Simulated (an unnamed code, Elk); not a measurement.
## TiS2: what the settings do to the optical spectrum

How far do the settings move the optical read-outs of TiS2? The cell is first relaxed with the unnamed code.

Calculated with Elk 11.2.3 (patched build); DFT, PBEsol, all-electron APW+lo, Dirac cores, scalar-relativistic bands, independent-particle optical response without local fields.

**1. The starting structure**

The cell holds 3 atoms: 1 Ti and 2 S. Its edges and angles: a = 3.426 Å, b = 3.426 Å, c = 29.406 Å, α = 90.0°, β = 90.0°, γ = 120.0°. It derives from TiS2. One layer cut from layered TiS2. Vacuum lies along c. The height across the vacuum is the one that the program set for its solve, not the one typed.

**2. Relaxation**

The structure was built or cut out here, so it is relaxed before any spectrum is computed.

This step: DFT, PBEsol, plane-wave PAW, default files, scalar-relativistic, relaxation (unnamed code).

File input.yaml:

```yaml
crystal:
  lattice:
    - [3.4257416898, 2.9e-09, 0.0]
    - [-1.7128708474, 2.9667793287, 0.0]
    - [0.0, 0.0, 18.80316428]
  atoms:
    - { symbol: Ti, position: [0.0, 0.0, 0.50009234] }
    - { symbol: S, position: [0.6666666667, 0.3333333333, 0.5745397] }
    - { symbol: S, position: [0.3333333333, 0.6666666667, 0.4254603] }
  periodic: [true, true, false]
kpoints:
  mp_grid: { grid: [8, 8, 1] }
scf:
  occupations: { method: fermi_dirac, width: 0.05 }
hamiltonian:
  xc: pbesol
output:
  forces: true
  stress: true
relax:
  f_tol: 0.02
  max_steps: 50
  cell: {}
```

Launch:

```sh
$ dft run input.yaml --threads 2 --pin off --max-ram 5120MiB --backend cpu --events-out ev --progress --plain --runs-dir out
```

Numbers of over 12 decimals in the logs are rounded to 6 here.

Output:

```text
[...]
F+E_penalty+E_count = -4247.68279918 eV   max|allowed force component| = 5.498e-4 eV/Å   (the final SCF, on the basis selected at the relaxed cell)
  cell:  # Å, volume = 285.0735 Å³
    - [3.345744, 2.8258099454902053e-9, 0]
    - [-1.672872, 2.897499, 0]
    - [0, 0, 29.406329]
  atoms:
    - { symbol: Ti, position: [0, 0, 0.319733] }
    - { symbol: S, position: [0.666667, 0.333333, 0.368292] }
    - { symbol: S, position: [0.333333, 0.666667, 0.271173] }
[key lines of the parts left out:]
SCF converged after 5 iterations
Free energy (F): -4247.682799 eV
Fermi energy:    -5.766558 eV
P = ½ c Tr σ = 0.0091 N/m
```

Wall time 9.2 s (2 threads of Intel Xeon Platinum 8559C (Emerald Rapids), shared host); peak memory 0.52 GiB; 17 s of CPU time.

With the open boundary the program solves in a cell lengthened to 29.4 Å along the normal; volumes below are of that cell.

Relaxation path:

| step | energy less that of the first step (eV) | largest force component (eV/Å) | volume (Å³) |
| --- | --- | --- | --- |
| 1 | 0.0000 | 0.1281 | 298.87 |
| 2 | -0.0277 | 0.0862 | 288.95 |
| 3 | -0.0302 | 0.0916 | 284.59 |
| 4 | -0.0308 | 0.0320 | 284.60 |
| 5 | -0.0309 | 0.0005 | 285.07 |
| 6* | -0.0308 | 0.0006 | 285.07 |

Relaxation steps marked * repeat the geometry before them on a plane-wave basis chosen anew for their cell, so energy and pressure can jump there.

Forces are held to the 6 operations that the run works with; a distortion that breaks them can't arise in this run.

| cell as run | before | after | change |
| --- | --- | --- | --- |
| a (Å) | 3.426 | 3.346 | -2.3 % |
| b (Å) | 3.426 | 3.346 | -2.3 % |

The atoms that moved most (Å, along periodic axes as changes of fractional coordinates times the final cell, across vacuum about the mean position):

| atom | dx | dy | dz | length |
| --- | --- | --- | --- | --- |
| S2 | 0.000 | 0.000 | 0.027 | 0.027 |
| S3 | 0.000 | 0.000 | -0.026 | 0.026 |

Final coordinates:

```cif
data_structure
_symmetry_space_group_name_H-M 'P 1'
_symmetry_Int_Tables_number 1
_cell_length_a 3.3457
_cell_length_b 3.3457
_cell_length_c 29.4063
_cell_angle_alpha 90.000
_cell_angle_beta 90.000
_cell_angle_gamma 120.000
_cell_volume 285.07
loop_
_atom_site_label
_atom_site_type_symbol
_atom_site_fract_x
_atom_site_fract_y
_atom_site_fract_z
_atom_site_occupancy
Ti1 Ti 0.00000 0.00000 0.31973 1
S2 S 0.66667 0.33333 0.36829 1
S3 S 0.33333 0.66667 0.27117 1
```

The relaxation ends with a largest force component of 5.5e-4 eV/Å.

**3. Ground state**

First the ground state: is it a metal or has it a gap?

This step: DFT, PBEsol, all-electron APW+lo, Dirac cores, scalar-relativistic bands, ground state (Elk 11.2.3 (patched build)).

The cell differs from the one that the last finished run ended in (c 29.406 → 18.803 Å).

File elk.in:

```
tasks
  0
  120

xctype
  22

nempty
  14

lorbcnd
  .true.

rgkmax
  7.0

swidth
  0.0018375

maxscl
  100

epsengy
  1e-05

sppath
  './'

avec
  6.322540115565 0.000000005264 0.000000000000
  -3.161270062341 5.475480353893 0.000000000000
  0.000000000000 0.000000000000 35.532830765546

atoms
  2
  'Ti.in'
  1
  1.000000000000 1.000000000000 0.500000000000   0.000 0.000 0.000
  'S.in'
  2
  0.666666666667 0.333333333333 0.575942637400   0.000 0.000 0.000
  0.333333333333 0.666666666667 0.424057362600   0.000 0.000 0.000

ngridk
  14 14 1

vkloff
  0.2500 0.5000 0.0000
```

Launch:

```sh
$ OMP_NUM_THREADS=2 elk
```

Output:

```text
┌─────────────────────────┐
│ Elk code version 11.2.3 │
└─────────────────────────┘

All units are atomic (Hartree, Bohr, etc.)

┌─────────────────────────────────────────────────┐
│ Ground-state run starting from atomic densities │
└─────────────────────────────────────────────────┘

Lattice vectors :
   6.322540116      0.5264000000E-08   0.000000000
  -3.161270062       5.475480354       0.000000000
   0.000000000       0.000000000       35.53283077

Reciprocal lattice vectors :
  0.9937754746      0.5737565389      -0.000000000
[...]
muffin-tins (core leakage)
  species : 1 (Ti)
[...]
species : 2 (S)
   atom 1                    :    14.39085819     (  0.1012740698E-03)
   atom 2                    :    14.39085819     (  0.1012740698E-03)
 total in muffin-tins        :    49.06297435
 total calculated charge     :    53.99831987
 total charge                :    54.00000000
 error                       :   0.1680132782E-02

┌──────────────────────────────┐
│ Self-consistent loop stopped │
└──────────────────────────────┘

Warning : core states of species 2 leak from the muffin-tin :   0.1012740698E-03

Wrote STATE.OUT
[key lines of the parts left out:]
total energy                :     -1650.1434128572
```

Read-outs, printed or worked out from the files:

```
total energy           : -1650 Ha
Fermi energy           : -2.347 eV
DOS at the Fermi level : 0.5857 states/eV/cell
```

There are states at the Fermi level within the smearing, so the occupations stay smeared and the carriers get a Drude term.

**4. Independent particles**

With the density converged, the vertical transitions are summed over the zone.

This step: DFT, PBEsol, all-electron APW+lo, Dirac cores, scalar-relativistic bands, independent-particle optical response without local fields (Elk 11.2.3 (patched build)).

elk.in, as its differences from that of step 3:

```diff
@@ -1,4 +1,10 @@
 tasks
-  0
-  120
+  121
+
+optcomp
+  1 1
+  3 3
+
+intraband
+  .true.
 
@@ -17,9 +23,7 @@
 swidth
-  0.0018375
+  0.0110248
 
-maxscl
-  100
-
-epsengy
-  1e-05
+wplot
+  400 100 0
+  0.0 0.55124
```

Launch:

```sh
$ OMP_NUM_THREADS=2 elk
```

Output:

```text
┌─────────────────────────────────┐
│ Elk code version 11.2.3 started │
└─────────────────────────────────┘

Info(readinput): the functional depends on the density's gradient
 muffin-tin radial points multiplied by    2.00000
 (not where nrmtscf is given)

┌────────────────────┐
│ Current task : 121 │
└────────────────────┘
Info(checkmt): changed muffin-tin radius of species 1 (Ti) from   2.4000 to   2.3423
Info(checkmt): changed muffin-tin radius of species 2 (S) from   2.2000 to   2.1471

Info(findsymcrys): atomic basis shift (lattice) :
   0.000000000       0.000000000      0.5000000000
See GEOMETRY.OUT for new atomic positions

Info(dielectric):
 dielectric tensor written to EPSILON_ij.OUT
 optical conductivity written to SIGMA_ij.OUT
 plasma frequency written to PLASMA_ij.OUT
 for components
  i = 1, j = 1
  i = 3, j = 3

┌──────────────────┐
│ Elk code stopped │
└──────────────────┘
```

The absorbance of the free sheet, E ∥ x has structure finer than the step of the table below, so its rows give means over 0.5 eV, whole bins alone (the curve runs from 0.3 to 15.0 eV). Peaks (eV: height): 1.57: 9.79, 4.28: 12.3, 10.54: 12.9.

Sum at mesh points, not converged in k. Table of absorbance of the free sheet, E ∥ x by photon energy; means over each step:

| photon energy (eV) | absorbance of the free sheet, E ∥ x (%) |
| --- | --- |
| 1.0 | 4.88 |
| 1.5 | 9.04 |
| 2.0 | 6.87 |
| 2.5 | 5.09 |
| 3.0 | 5.86 |
| 3.5 | 7.55 |
| 4.0 | 10.9 |
| 4.5 | 12.0 |
| 5.0 | 11.5 |
| 5.5 | 10.1 |
| 6.0 | 8.18 |
| 6.5 | 6.14 |
| 7.0 | 5.19 |
| 7.5 | 4.53 |
| 8.0 | 6.00 |
| 8.5 | 7.63 |
| 9.0 | 8.91 |
| 9.5 | 10.2 |
| 10.0 | 11.7 |
| 10.5 | 12.7 |
| 11.0 | 11.9 |
| 11.5 | 10.5 |
| 12.0 | 9.88 |
| 12.5 | 9.43 |
| 13.0 | 8.59 |
| 13.5 | 8.19 |
| 14.0 | 7.43 |
| 14.5 | 5.97 |

**5. RPA with local fields**

Local fields let the induced charge screen the field inside the cell, which as a rule lowers ε, most along directions where the density is uneven.

This step: DFT, PBEsol, all-electron APW+lo, Dirac cores, scalar-relativistic bands, RPA, optical limit (Elk 11.2.3 (patched build)).

elk.in, as its differences from that of step 4:

```diff
@@ -1,3 +1,9 @@
 tasks
-  121
+  320
+
+fxctype
+  1
+
+gmaxrf
+  2
```

Launch:

```sh
$ OMP_NUM_THREADS=2 elk
```

Output:

```text
┌─────────────────────────────────┐
│ Elk code version 11.2.3 started │
└─────────────────────────────────┘

Info(readinput): the functional depends on the density's gradient
 muffin-tin radial points multiplied by    2.00000
 (not where nrmtscf is given)

┌────────────────────┐
│ Current task : 320 │
└────────────────────┘
Info(checkmt): changed muffin-tin radius of species 1 (Ti) from   2.4000 to   2.3423
Info(checkmt): changed muffin-tin radius of species 2 (S) from   2.2000 to   2.1471

Info(findsymcrys): atomic basis shift (lattice) :
   0.000000000       0.000000000      0.5000000000
See GEOMETRY.OUT for new atomic positions
```

The run was cut off at its time limit.

**6. Loss at larger momentum**

The inverse dielectric function at finite momentum is what electrons and inelastic X-rays measure.

This step: DFT, PBEsol, all-electron APW+lo, Dirac cores, scalar-relativistic bands, RPA, finite momentum transfer (Elk 11.2.3 (patched build)).

elk.in, as its differences from that of step 5:

```diff
@@ -9,8 +9,4 @@
 
-optcomp
-  1 1
-  3 3
-
-intraband
-  .true.
+vecql
+  1.000000000000 0.000000000000 0.000000000000
 
@@ -33,3 +29,3 @@
   400 100 0
-  0.0 0.55124
+  0.0 1.46997
```

Launch:

```sh
$ OMP_NUM_THREADS=2 elk
```

Output:

```text
┌─────────────────────────────────┐
│ Elk code version 11.2.3 started │
└─────────────────────────────────┘

Info(readinput): the functional depends on the density's gradient
 muffin-tin radial points multiplied by    2.00000
 (not where nrmtscf is given)

Info(elk): several copies of Elk may be running in this path
(this could be intentional, or result from a previous crash,
 or arise from an incorrect MPI compilation)

┌────────────────────┐
│ Current task : 320 │
└────────────────────┘
Info(checkmt): changed muffin-tin radius of species 1 (Ti) from   2.4000 to   2.3423
Info(checkmt): changed muffin-tin radius of species 2 (S) from   2.2000 to   2.1471

Info(findsymcrys): atomic basis shift (lattice) :
   0.000000000       0.000000000      0.5000000000
See GEOMETRY.OUT for new atomic positions
```

The run was cut off at its time limit.

**7. Broadening, 0.5 eV**

In Elk the same width broadens the lines, damps the carriers and smears the Fermi surface, so the Drude weight can move with it.

This step: DFT, PBEsol, all-electron APW+lo, Dirac cores, scalar-relativistic bands, independent-particle optical response without local fields (Elk 11.2.3 (patched build)).

elk.in, as its differences from that of step 6:

```diff
@@ -1,12 +1,10 @@
 tasks
-  320
+  121
 
-fxctype
-  1
+optcomp
+  1 1
+  3 3
 
-gmaxrf
-  2
-
-vecql
-  1.000000000000 0.000000000000 0.000000000000
+intraband
+  .true.
 
@@ -25,3 +23,3 @@
 swidth
-  0.0110248
+  0.0183747
 
@@ -29,3 +27,3 @@
   400 100 0
-  0.0 1.46997
+  0.0 0.55124
```

Launch:

```sh
$ OMP_NUM_THREADS=2 elk
```

Output:

```text
┌─────────────────────────────────┐
│ Elk code version 11.2.3 started │
└─────────────────────────────────┘

Info(readinput): the functional depends on the density's gradient
 muffin-tin radial points multiplied by    2.00000
 (not where nrmtscf is given)

Info(elk): several copies of Elk may be running in this path
(this could be intentional, or result from a previous crash,
 or arise from an incorrect MPI compilation)

┌────────────────────┐
│ Current task : 121 │
└────────────────────┘
Info(checkmt): changed muffin-tin radius of species 1 (Ti) from   2.4000 to   2.3423
Info(checkmt): changed muffin-tin radius of species 2 (S) from   2.2000 to   2.1471

Info(findsymcrys): atomic basis shift (lattice) :
   0.000000000       0.000000000      0.5000000000
See GEOMETRY.OUT for new atomic positions

Info(dielectric):
 dielectric tensor written to EPSILON_ij.OUT
 optical conductivity written to SIGMA_ij.OUT
 plasma frequency written to PLASMA_ij.OUT
 for components
  i = 1, j = 1
  i = 3, j = 3

┌──────────────────┐
│ Elk code stopped │
└──────────────────┘
```

The absorbance of the free sheet has structure finer than the step of the table below, so its rows give means over 0.5 eV, whole bins alone (the curve runs from 0.3 to 15.0 eV). Peaks (eV: height): base run 1.57: 9.79, 4.28: 12.3, 10.54: 12.9; broadening, 0.5 eV 1.61: 7.82, 4.50: 11.1, 10.54: 11.9.

The runs together. Table of absorbance of the free sheet by photon energy; means over each step:

| photon energy (eV) | base run (%) | broadening, 0.5 eV (%) |
| --- | --- | --- |
| 1.0 | 4.88 | 5.00 |
| 1.5 | 9.04 | 7.39 |
| 2.0 | 6.87 | 6.84 |
| 2.5 | 5.09 | 5.75 |
| 3.0 | 5.86 | 6.19 |
| 3.5 | 7.55 | 7.66 |
| 4.0 | 10.9 | 9.97 |
| 4.5 | 12.0 | 11.1 |
| 5.0 | 11.5 | 10.8 |
| 5.5 | 10.1 | 9.81 |
| 6.0 | 8.18 | 8.25 |
| 6.5 | 6.14 | 6.69 |
| 7.0 | 5.19 | 5.75 |
| 7.5 | 4.53 | 5.41 |
| 8.0 | 6.00 | 6.34 |
| 8.5 | 7.63 | 7.62 |
| 9.0 | 8.91 | 8.78 |
| 9.5 | 10.2 | 9.98 |
| 10.0 | 11.7 | 11.2 |
| 10.5 | 12.7 | 11.9 |
| 11.0 | 11.9 | 11.4 |
| 11.5 | 10.5 | 10.4 |
| 12.0 | 9.88 | 9.80 |
| 12.5 | 9.43 | 9.28 |
| 13.0 | 8.59 | 8.59 |
| 13.5 | 8.19 | 8.06 |
| 14.0 | 7.43 | 7.30 |
| 14.5 | 5.97 | 6.15 |

**8. Ground state for the next step**

The same ground state, with the settings of the next step.

This step: DFT, PBEsol, all-electron APW+lo, Dirac cores, scalar-relativistic bands, ground state (Elk 11.2.3 (patched build)).

elk.in, as its differences from that of step 7:

```diff
@@ -1,10 +1,4 @@
 tasks
-  121
-
-optcomp
-  1 1
-  3 3
-
-intraband
-  .true.
+  1
+  120
 
@@ -23,7 +17,9 @@
 swidth
-  0.0183747
+  0.0018375
 
-wplot
-  400 100 0
-  0.0 0.55124
+maxscl
+  100
+
+epsengy
+  1e-05
 
@@ -48,3 +44,3 @@
 ngridk
-  14 14 1
+  8 8 1
```

Launch:

```sh
$ OMP_NUM_THREADS=2 elk
```

Output:

```text
ation                 :     -2.556716
 electron entropic           :    -0.11192104518990E-03
 total energy                :     -1650.1434462289

Density of states at Fermi energy :    8.694220596
 (states/Hartree/unit cell)

Estimated indirect band gap :   0.6309539163E-02
 from k-point 32 to k-point 14
Estimated direct band gap   :   0.2885307022E-01
 at k-point 32

Charges :
 core                        :    30.00000000
 valence                     :    24.00000000
 interstitial                :    4.936715096
[...]
muffin-tins (core leakage)
  species : 1 (Ti)
[...]
species : 2 (S)
   atom 1                    :    14.39138990     (  0.1012833152E-03)
   atom 2                    :    14.39138990     (  0.1012833152E-03)
 total in muffin-tins        :    49.06333444
 total calculated charge     :    53.99830062
 total charge                :    54.00000000
 error                       :   0.1699381254E-02

┌──────────────────────────────┐
│ Self-consistent loop stopped │
└──────────────────────────────┘

Warning : core states of species 2 leak from the muffin-tin :   0.1012833152E-03

Wrote STATE.OUT
[key lines of the parts left out:]
total energy                :     -1650.1434605950
```

This step gave:

```
Fermi energy           : -2.376 eV
DOS at the Fermi level : 0.3272 states/eV/cell
```

**9. Coarser mesh, 8×8×1**

A change of the response mesh tests the sum over the zone.

This step: DFT, PBEsol, all-electron APW+lo, Dirac cores, scalar-relativistic bands, independent-particle optical response without local fields (Elk 11.2.3 (patched build)).

elk.in, as its differences from that of step 8:

```diff
@@ -1,4 +1,10 @@
 tasks
-  1
-  120
+  121
+
+optcomp
+  1 1
+  3 3
+
+intraband
+  .true.
 
@@ -17,9 +23,7 @@
 swidth
-  0.0018375
+  0.0110248
 
-maxscl
-  100
-
-epsengy
-  1e-05
+wplot
+  400 100 0
+  0.0 0.55124
```

Launch:

```sh
$ OMP_NUM_THREADS=2 elk
```

Output:

```text
┌─────────────────────────────────┐
│ Elk code version 11.2.3 started │
└─────────────────────────────────┘

Info(readinput): the functional depends on the density's gradient
 muffin-tin radial points multiplied by    2.00000
 (not where nrmtscf is given)

┌────────────────────┐
│ Current task : 121 │
└────────────────────┘
Info(checkmt): changed muffin-tin radius of species 1 (Ti) from   2.4000 to   2.3423
Info(checkmt): changed muffin-tin radius of species 2 (S) from   2.2000 to   2.1471

Info(findsymcrys): atomic basis shift (lattice) :
   0.000000000       0.000000000      0.5000000000
See GEOMETRY.OUT for new atomic positions

Info(dielectric):
 dielectric tensor written to EPSILON_ij.OUT
 optical conductivity written to SIGMA_ij.OUT
 plasma frequency written to PLASMA_ij.OUT
 for components
  i = 1, j = 1
  i = 3, j = 3

┌──────────────────┐
│ Elk code stopped │
└──────────────────┘
```

The sum runs over mesh points 0.27 Å⁻¹ apart with no interpolation, so peaks are partly noise of the mesh, and the Drude plasma energy, a sum over the Fermi surface, isn't converged.

The absorbance of the free sheet has structure finer than the step of the table below, so its rows give means over 0.5 eV, whole bins alone (the curve runs from 0.3 to 15.0 eV). Peaks (eV: height): base run 1.57: 9.79, 4.28: 12.3, 10.54: 12.9; coarser mesh, 8×8×1 1.57: 10.1, 4.39: 12.1, 10.54: 13.2.

The runs together. Table of absorbance of the free sheet by photon energy; means over each step:

| photon energy (eV) | base run (%) | coarser mesh, 8×8×1 (%) |
| --- | --- | --- |
| 1.0 | 4.88 | 5.14 |
| 1.5 | 9.04 | 9.03 |
| 2.0 | 6.87 | 6.98 |
| 2.5 | 5.09 | 5.18 |
| 3.0 | 5.86 | 5.90 |
| 3.5 | 7.55 | 7.60 |
| 4.0 | 10.9 | 10.9 |
| 4.5 | 12.0 | 12.0 |
| 5.0 | 11.5 | 11.5 |
| 5.5 | 10.1 | 10.1 |
| 6.0 | 8.18 | 8.24 |
| 6.5 | 6.14 | 6.11 |
| 7.0 | 5.19 | 5.19 |
| 7.5 | 4.53 | 4.52 |
| 8.0 | 6.00 | 6.08 |
| 8.5 | 7.63 | 7.54 |
| 9.0 | 8.91 | 8.90 |
| 9.5 | 10.2 | 10.4 |
| 10.0 | 11.7 | 11.4 |
| 10.5 | 12.7 | 13.0 |
| 11.0 | 11.9 | 11.8 |
| 11.5 | 10.5 | 10.5 |
| 12.0 | 9.88 | 9.88 |
| 12.5 | 9.43 | 9.37 |
| 13.0 | 8.59 | 8.95 |
| 13.5 | 8.19 | 8.13 |
| 14.0 | 7.43 | 7.32 |
| 14.5 | 5.97 | 6.00 |

**10. What came out**

In words: The carriers' damping of 0.3 eV is typed, not computed; it shapes the response at the lowest energies. The run has no spin polarisation; magnetic order or correlation, untested here, could change the spectrum. In the base run the cell is 18.8 Å high, and the in-plane polarisability is (ε − 1) times that height over 4π; a run in another cell uses its own height. In the base run the sum runs over mesh points 0.15 Å⁻¹ apart with no interpolation, so peaks are partly noise of the mesh, and the Drude plasma energy, a sum over the Fermi surface, isn't converged. Besides steps told in other documents, this task had 2 steps that ran out of time; those not told in a step above aren't shown.

[Machine, clock and banner lines and Python warnings are left out of the logs.]

[Logs are printed without paths, hosts, clocks, repeated set-up lines and the standing remarks that a program may print on its own settings, such as how far it seeks lower states.]

[Hosts, paths, dates, database ids (printed as entryN), source tags and the programs' standing remarks are cut or masked in the printed files.]
